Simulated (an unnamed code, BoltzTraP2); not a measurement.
## Cu2O (Cuprite): deformation potentials from strained cells

What does a small strain do to the gap and valleys of Cu2O (Cuprite)?

Calculated with the unnamed code; DFT PBEsol, scalar-relativistic, plane waves, PAW.

Experimental background.

“Importance of surface oxygen vacancies for ultrafast hot carrier relaxation and transport in Cu2O” (2021, arxiv:2103.03167) quotes from earlier work for Cu2O, cuprite (literature value for bulk): band gap (direct band gap, experimental column) 2.17 eV.

“Magneto-absorption spectra of hydrogen-like yellow exciton series in cuprous oxide: excitons in strong magnetic fields” (2018, pmc:5959916) quotes from earlier work for Cu2O, cuprite (earlier experiment): effective mass (electron, lowest conduction band, in m0) 0.99 m0 [Literature cyclotron resonance value; may include polaronic enhancement].

The database entry behind the starting cell differs from later determinations by our own check (0.1 to 0.3 % short, probably kX units), so it need not match the best structure at ambient conditions.

### 1. Starting point

The structure is cubic, space group Pn-3m (No. 224). The conventional cell has a = 4.260 Å, b = 4.260 Å, c = 4.260 Å, α = 90.00°, β = 90.00°, γ = 90.00°. Cu has 2 O at 1.84 Å nearest. O has 4 Cu at 1.84 Å nearest. Farther neighbours and most contacts between anions are not listed.

### 2. The cell as tabulated

The cell keeps its given size, so that the results do not carry the functional's error in volume. Symmetry or small forces leave the ions in place.

input.yaml

```yaml
crystal:
  lattice:
    - [4.26, 0.0, 0.0]
    - [0.0, 4.26, 0.0]
    - [0.0, 0.0, 4.26]
  atoms:
    - { symbol: Cu, position: [0.25, 0.25, 0.25] }
    - { symbol: Cu, position: [0.25, 0.75, 0.75] }
    - { symbol: Cu, position: [0.75, 0.75, 0.25] }
    - { symbol: Cu, position: [0.75, 0.25, 0.75] }
    - { symbol: O, position: [0.0, 0.0, 0.0] }
    - { symbol: O, position: [0.5, 0.5, 0.5] }
kpoints:
  mp_grid: { grid: [8, 8, 8] }
hamiltonian:
  xc: pbesol
scf:
  occupations: { method: gaussian, width: 0.02 }
output:
  forces: true
  stress: true
  eigenvalues: true
  populations: true
```

Command:

```console
$ dft run input.yaml --threads 4 --pin off --max-ram 9216MiB --backend cpu --events-out ev --progress --plain --runs-dir out
```

Numbers of over 12 decimals in the logs are rounded to 6 here.

The log of the run:

```text
Engine: dft, aarch64-unknown-linux-gnu
Pseudopotentials: kind: paw
Pseudopotential: Cu, paw, valence charge 19, recommended cutoff 420 eV (normal), Cu.paw
Pseudopotential: O, paw, valence charge 6, recommended cutoff 420 eV (normal), O.paw
Functional definition: PBEsol
  exchange = pbesol_x
  correlation = pbesol_c
Crystal: 6 atoms, lattice volume = 77.309 Å³
[...]
k-point 2: bands = [... 40 lower, 9.2802, 9.4441, 10.6749, 10.6749, 11.8516, 12.9010, 13.3723, 17.7453, ... 5 higher]
  k-point 34: bands = [... 40 lower, 9.8188, 10.2600, 10.2600, 10.2600, 13.1954, 13.1954, 13.1954, 15.6672, ... 5 higher]
--- Löwdin populations: 6 sites ---
  site symbol       q [e]
     0     Cu     18.4472
     1     Cu     18.4472
     2     Cu     18.4472
     3     Cu     18.4472
     4      O      6.9160
     5      O      6.9160
  spilling = 0.004311 (of n_electrons = 88.000000)
[key lines of the parts left out:]
SCF converged after 8 iterations
Free energy (F): -27473.924407 eV
Fermi energy:    11.076296 eV
P = ⅓ Tr σ = -3.2723 GPa (-32.723 kbar)
```

Elapsed: 2.9 s, on 4 threads of Arm Neoverse V1, shared host; peak memory 0.49 GiB; 11 s of CPU time.

This step gave:

| Quantity | Value |
| --- | --- |
| free energy | -27473.9244 eV |
| pressure | -3.272 GPa |
| energy per atom | -4578.9874 eV |
| volume per atom | 12.88 Å³ |
| VBM k | 0, 0, 0 |
| CBM k | 0, 0, 0 |
| gap on the ground-state mesh | 0.4982 eV |
| direct gap on the ground-state mesh | 0.4982 eV |

At this level the gap is 0.50 eV on the k-mesh of the self-consistent run, which can miss the band edges.

### 3. Curvature at the band edges

The curvature is taken from levels at small steps around each extremum, in 13 directions and at two step lengths.

input.yaml, the sections that differ from step 2:

```yaml
scf:
  occupations: { method: gaussian, width: 0.01 }
  n_extra_bands: 12
output:
  eigenvalues: true
  eigenstates:
    kpoints:
      - [0.0, 0.0, 0.0]
      - [0.005424, 0.0, 0.0]
      - [0.0, 0.005424, 0.0]
      - [0.0, 0.0, 0.005424]
      - [0.003835348, 0.003835348, 0.0]
      - [0.003835348, -0.003835348, 0.0]
      - [0.003835348, 0.0, 0.003835348]
      - [0.003835348, 0.0, -0.003835348]
      [... 151 more points cut here ...]
checkpoint:
  read: start.run
  write: ck
  compress: false
  write_wavefunctions: false
  write_every: 100000
# crystal, kpoints, hamiltonian: as in step 2
```

The log of the run:

```text
Warning: checkpoint.read: basis.xc_grid differs: saved 2, current 1 (points along each axis for each point of the dense box; where the key is left out runs that use forces, runs that use the stress, dielectric runs by a finite field, finite-displacement phonons, runs of phonons.displacement_patterns under a GGA or a meta-GGA, phonons by method: dfpt, dielectric runs by the response, runs on support functions, runs on [...]
[...]
--- Band table (eV; the first three rows and the last of 35) ---
  k-point 0: bands = [... 40 lower, 9.2783, 10.8267, 10.8267, 10.8267, 11.3249, 11.9741, 11.9741, 18.6929, ... 8 higher]
  k-point 1: bands = [... 40 lower, 9.2628, 10.2216, 10.7874, 10.7874, 11.4615, 12.2315, 12.6229, 18.3580, ... 8 higher]
  k-point 2: bands = [... 40 lower, 9.2802, 9.4440, 10.6748, 10.6748, 11.8516, 12.9010, 13.3723, 17.7453, ... 8 higher]
  k-point 34: bands = [... 40 lower, 9.8188, 10.2599, 10.2599, 10.2599, 13.1954, 13.1954, 13.1954, 15.6672, ... 8 higher]
[key lines of the parts left out:]
SCF converged after 2 iterations
Free energy (F): -27473.924413 eV
Fermi energy:    11.075928 eV
```

Elapsed: 8.7 s, on 4 threads; peak memory 0.61 GiB.

Numbers from this step:

- gap: 0.4982 eV
- least direct gap at the extrema: 0.4982 eV

Principal masses from central differences at 0.008 and 0.03 1/Å; none where several bands meet, where no mass tensor could be fitted or where the gap at the point is too small for a parabola. Band extrema:

```csv
band,point,k1,k2,k3,valleys in the zone,degeneracy,E - E_VBM (eV),direct gap there (eV),m1 (m_e),m2 (m_e),m3 (m_e),DOS mass of one valley (m_e),conductivity mass (m_e),non-parabolicity (1/eV)
conduction,Γ,0,0,0,1,1,0.4982,0.4982,0.94,0.94,0.94,0.94,0.94,-
valence,Γ,0,0,0,1,3,0,0.4982,-,-,-,-,-,-
valence,R,-0.5,-0.5,-0.5,1,3,-0.5668,2.936,-,-,-,-,-,-
```

The refined gap is 0.498 eV, within a few meV of the value on the ground-state mesh. The valence top is threefold here, which spin–orbit coupling would split.

### 4. Strained cell: uniform, +0.5 %

Uniform scaling of the cell gives the volume potentials and the stiffness against it.

The cell differs from the one that the last finished run ended in (a 4.260 → 4.281 Å, b 4.260 → 4.281 Å, c 4.260 → 4.281 Å).

input.yaml

```yaml
crystal:
  lattice:
    - [4.2813, 0.0, 0.0]
    - [0.0, 4.2813, 0.0]
    - [0.0, 0.0, 4.2813]
  atoms:
    - { symbol: Cu, position: [0.25, 0.25, 0.25] }
    - { symbol: Cu, position: [0.25, 0.75, 0.75] }
    - { symbol: Cu, position: [0.75, 0.75, 0.25] }
    - { symbol: Cu, position: [0.75, 0.25, 0.75] }
    - { symbol: O, position: [0.0, 0.0, 0.0] }
    - { symbol: O, position: [0.5, 0.5, 0.5] }
kpoints:
  mp_grid: { grid: [6, 6, 6] }
hamiltonian:
  xc: pbesol
scf:
  occupations: { method: gaussian, width: 0.01 }
  n_extra_bands: 10
output:
  forces: true
  stress: true
  eigenvalues: true
  eigenstates: { kpoints: [[0.0, 0.0, 0.0], [0.0, 0.0, 0.0]] }
  write_potential: true
  volumetric_format: npy
```

The log of the run:

```text
[...]
Crystal: 6 atoms, lattice volume = 78.474 Å³
Basis set: ecut = 420 eV, 1551 PW (Γ), exchange–correlation on 60×60×60 points (8 copies of the dense FFT grid, shifted against one another)
Bands: 54, of which v1, the nominal top of the filled ones, is band 44 counted from 1 (43 counted from 0)
Symmetry: 48 space group operations
[...]
k-points: 20 of 216
[...]
k-point 0: bands = [... 40 lower, 9.0547, 10.5687, 10.5687, 10.5687, 11.0335, 11.7666, 11.7666, 18.3443, ... 6 higher]
  k-point 1: bands = [... 40 lower, 9.0310, 9.7188, 10.5011, 10.5011, 11.2735, 12.2004, 12.6690, 17.8787, ... 6 higher]
  k-point 2: bands = [... 40 lower, 9.1977, 9.1977, 10.3191, 10.3191, 11.9262, 13.2525, 13.2700, 16.4981, ... 6 higher]
  k-point 19: bands = [... 40 lower, 9.5750, 10.0141, 10.0141, 10.0141, 12.9597, 12.9597, 12.9597, 15.3565, ... 6 higher]
[key lines of the parts left out:]
SCF converged after 8 iterations
Free energy (F): -27473.893132 eV
Fermi energy:    10.801225 eV
P = ⅓ Tr σ = -4.9128 GPa (-49.128 kbar)
```

The job ended after 2.1 s (4 threads; peak memory 0.46 GiB).

From the run's Fermi level; bands 1 to 44 are filled. Levels at the listed points:

```csv
k1,k2,k3,band 42 (eV),band 43 (eV),band 44 (eV),band 45 (eV),band 46 (eV),band 47 (eV)
0,0,0,-0.2325,-0.2325,-0.2325,0.2323,0.9654,0.9654
0,0,0,-0.2325,-0.2325,-0.2325,0.2323,0.9654,0.9654
```

The pressure is -4.91 GPa.

The run ends at a pressure of -4.91 GPa.

### 5. Strained cell: uniform, -0.5 %

The same strain reversed: the difference of the two runs gives the linear term.

The cell differs from the one that the last finished run ended in (a 4.281 → 4.239 Å, b 4.281 → 4.239 Å, c 4.281 → 4.239 Å).

Changes to input.yaml since step 4:

```diff
@@ -2,5 +2,5 @@
   lattice:
-    - [4.2813, 0.0, 0.0]
-    - [0.0, 4.2813, 0.0]
-    - [0.0, 0.0, 4.2813]
+    - [4.2387, 0.0, 0.0]
+    - [0.0, 4.2387, 0.0]
+    - [0.0, 0.0, 4.2387]
   atoms:
```

The log of the run:

```text
[...]
Crystal: 6 atoms, lattice volume = 76.155 Å³
Basis set: ecut = 420 eV, 1503 PW (Γ), exchange–correlation on 60×60×60 points (8 copies of the dense FFT grid, shifted against one another)
Bands: 54, of which v1, the nominal top of the filled ones, is band 44 counted from 1 (43 counted from 0)
Symmetry: 48 space group operations
[...]
k-points: 20 of 216
[...]
k-point 0: bands = [... 40 lower, 9.5080, 11.0924, 11.0924, 11.0924, 11.6254, 12.1857, 12.1857, 19.0482, ... 6 higher]
  k-point 1: bands = [... 40 lower, 9.4827, 10.1769, 11.0214, 11.0214, 11.8668, 12.6388, 13.1667, 18.5577, ... 6 higher]
  k-point 2: bands = [... 40 lower, 9.6572, 9.6572, 10.8308, 10.8308, 12.5226, 13.7435, 13.8185, 17.0472, ... 6 higher]
  k-point 19: bands = [... 40 lower, 10.0704, 10.5127, 10.5127, 10.5127, 13.4363, 13.4363, 13.4363, 15.9850, ... 6 higher]
[key lines of the parts left out:]
SCF converged after 8 iterations
Free energy (F): -27473.940283 eV
Fermi energy:    11.358960 eV
P = ⅓ Tr σ = -1.4533 GPa (-14.533 kbar)
```

Run time: 2.1 s. Hardware: 4 threads; peak memory 0.46 GiB.

From the run's Fermi level; bands 1 to 44 are filled. Levels at the listed points:

```csv
k1,k2,k3,band 42 (eV),band 43 (eV),band 44 (eV),band 45 (eV),band 46 (eV),band 47 (eV)
0,0,0,-0.2666,-0.2666,-0.2666,0.2664,0.8268,0.8268
0,0,0,-0.2666,-0.2666,-0.2666,0.2664,0.8268,0.8268
```

The pressure is -1.45 GPa.

The run ends at a pressure of -1.45 GPa.

### 6. Strained cell: along z, +0.5 %

A stretch along z lowers the symmetry: it can split degenerate edges and shift valleys on the z axis against those on x and y.

The cell differs from the one that the last finished run ended in (a 4.239 → 4.260 Å, b 4.239 → 4.260 Å, c 4.239 → 4.281 Å).

Changes to input.yaml since step 5:

```diff
@@ -2,5 +2,5 @@
   lattice:
-    - [4.2387, 0.0, 0.0]
-    - [0.0, 4.2387, 0.0]
-    - [0.0, 0.0, 4.2387]
+    - [4.26, 0.0, 0.0]
+    - [0.0, 4.26, 0.0]
+    - [0.0, 0.0, 4.2813]
   atoms:
```

The log of the run:

```text
[...]
Crystal: 6 atoms, lattice volume = 77.695 Å³
Basis set: ecut = 420 eV, 1511 PW (Γ), exchange–correlation on 60×60×60 points (8 copies of the dense FFT grid, shifted against one another)
Bands: 54, of which v1, the nominal top of the filled ones, is band 44 counted from 1 (43 counted from 0)
Symmetry: 16 space group operations
[...]
k-points: 40 of 216
[...]
k-point 0: bands = [... 40 lower, 9.2055, 10.7327, 10.7452, 10.7452, 11.2279, 11.8825, 11.9269, 18.5292, ... 6 higher]
  k-point 1: bands = [... 40 lower, 9.1815, 9.8597, 10.6764, 10.6764, 11.4682, 12.3627, 12.8146, 18.0666, ... 6 higher]
  k-point 2: bands = [... 40 lower, 9.3487, 9.3487, 10.4915, 10.4915, 12.1213, 13.4291, 13.4362, 16.6695, ... 6 higher]
  k-point 39: bands = [... 40 lower, 9.7379, 10.1769, 10.1769, 10.1809, 13.0961, 13.1268, 13.1268, 15.5576, ... 6 higher]
[key lines of the parts left out:]
SCF converged after 8 iterations
Free energy (F): -27473.914476 eV
Fermi energy:    10.986612 eV
P = ⅓ Tr σ = -3.8197 GPa (-38.197 kbar)
```

Wall time 3.6 s (4 threads); peak memory 0.5 GiB.

From the run's Fermi level; bands 1 to 44 are filled. Levels at the listed points:

```csv
k1,k2,k3,band 42 (eV),band 43 (eV),band 44 (eV),band 45 (eV),band 46 (eV),band 47 (eV)
0,0,0,-0.2539,-0.2414,-0.2414,0.2413,0.8959,0.9403
0,0,0,-0.2539,-0.2414,-0.2414,0.2413,0.8959,0.9403
```

The run ends at a pressure of -3.82 GPa.

### 7. Strained cell: along z, -0.5 %

The opposite sign, so that central differences cancel the even orders.

The cell differs from the one that the last finished run ended in (c 4.281 → 4.239 Å).

Changes to input.yaml since step 6:

```diff
@@ -4,3 +4,3 @@
     - [0.0, 4.26, 0.0]
-    - [0.0, 0.0, 4.2813]
+    - [0.0, 0.0, 4.2387]
   atoms:
```

The log of the run:

```text
[...]
Crystal: 6 atoms, lattice volume = 76.922 Å³
Basis set: ecut = 420 eV, 1503 PW (Γ), exchange–correlation on 60×60×60 points (8 copies of the dense FFT grid, shifted against one another)
Bands: 54, of which v1, the nominal top of the filled ones, is band 44 counted from 1 (43 counted from 0)
Symmetry: 16 space group operations
[...]
k-points: 40 of 216
[...]
k-point 0: bands = [... 40 lower, 9.3581, 10.9114, 10.9114, 10.9239, 11.4252, 12.0218, 12.0670, 18.7872, ... 6 higher]
  k-point 1: bands = [... 40 lower, 9.3285, 10.0328, 10.8416, 10.8416, 11.6663, 12.4726, 13.0169, 18.3648, ... 6 higher]
  k-point 2: bands = [... 40 lower, 9.5023, 9.5023, 10.6537, 10.6537, 12.3219, 13.5732, 13.6372, 16.8715, ... 6 higher]
  k-point 39: bands = [... 40 lower, 9.9031, 10.3417, 10.3459, 10.3459, 13.2651, 13.2651, 13.2963, 15.7702, ... 6 higher]
[key lines of the parts left out:]
SCF converged after 8 iterations
Free energy (F): -27473.930180 eV
Fermi energy:    11.174514 eV
P = ⅓ Tr σ = -2.6672 GPa (-26.672 kbar)
```

Elapsed: 3.5 s, on 4 threads; peak memory 0.5 GiB.

From the run's Fermi level; bands 1 to 44 are filled. Levels at the listed points:

```csv
k1,k2,k3,band 42 (eV),band 43 (eV),band 44 (eV),band 45 (eV),band 46 (eV),band 47 (eV)
0,0,0,-0.2631,-0.2631,-0.2507,0.2507,0.8473,0.8925
0,0,0,-0.2631,-0.2631,-0.2507,0.2507,0.8473,0.8925
```

The run ends at a pressure of -2.67 GPa.

### 8. Strained cell: shear along [111], +0.5 %

A shear along [111] gives the trigonal potential and C44. The ions follow it, since the sublattices can shift against each other.

The cell differs from the one that the last finished run ended in (c 4.239 → 4.260 Å, α 90.0 → 89.4°, β 90.0 → 89.4°, γ 90.0 → 89.4°).

Changes to input.yaml since step 7:

```diff
@@ -2,5 +2,5 @@
   lattice:
-    - [4.26, 0.0, 0.0]
-    - [0.0, 4.26, 0.0]
-    - [0.0, 0.0, 4.2387]
+    - [4.26, 0.0213, 0.0213]
+    - [0.0213, 4.26, 0.0213]
+    - [0.0213, 0.0213, 4.26]
   atoms:
@@ -26 +26,5 @@
   volumetric_format: npy
+relax:
+  adjacent_minimum: "off"
+  f_tol: 0.002
+  max_steps: 30
```

The log of the run:

```text
[...]
F+E_penalty+E_count = -27473.92267663 eV   max|allowed force component| = 3.712e-7 eV/Å
  atoms:
    - { symbol: Cu, position: [0.250000, 0.250000, 0.250000] }
    - { symbol: Cu, position: [0.250000, 0.750000, 0.750000] }
    - { symbol: Cu, position: [0.750000, 0.750000, 0.25] }
    - { symbol: Cu, position: [0.750000, 0.250000, 0.750000] }
    - { symbol: O, position: [0.00223556, 0.00223556, 0.00223556] }
    - { symbol: O, position: [0.497764, 0.497764, 0.497764] }
[key lines of the parts left out:]
SCF converged after 6 iterations
Free energy (F): -27473.922677 eV
Fermi energy:    11.084356 eV
P = ⅓ Tr σ = -3.2612 GPa (-32.612 kbar)
```

The job ended after 13 s (4 threads; peak memory 0.5 GiB).

From the run's Fermi level; bands 1 to 44 are filled. Levels at the listed points:

```csv
k1,k2,k3,band 42 (eV),band 43 (eV),band 44 (eV),band 45 (eV),band 46 (eV),band 47 (eV)
0,0,0,-0.2622,-0.2622,-0.2424,0.2424,0.8914,0.8914
0,0,0,-0.2622,-0.2622,-0.2424,0.2424,0.8914,0.8914
```

(Continued in part 2 of 2.)

[Launcher and loader lines and one remark on files are left out of these logs.]

[Logs are printed without paths, hosts, clocks, repeated set-up lines and the standing remarks that a program may print on its own settings, such as how far it seeks lower states.]

[Hosts, paths, dates, database ids (printed as entryN), source tags and the programs' standing remarks are cut or masked in the printed files.]
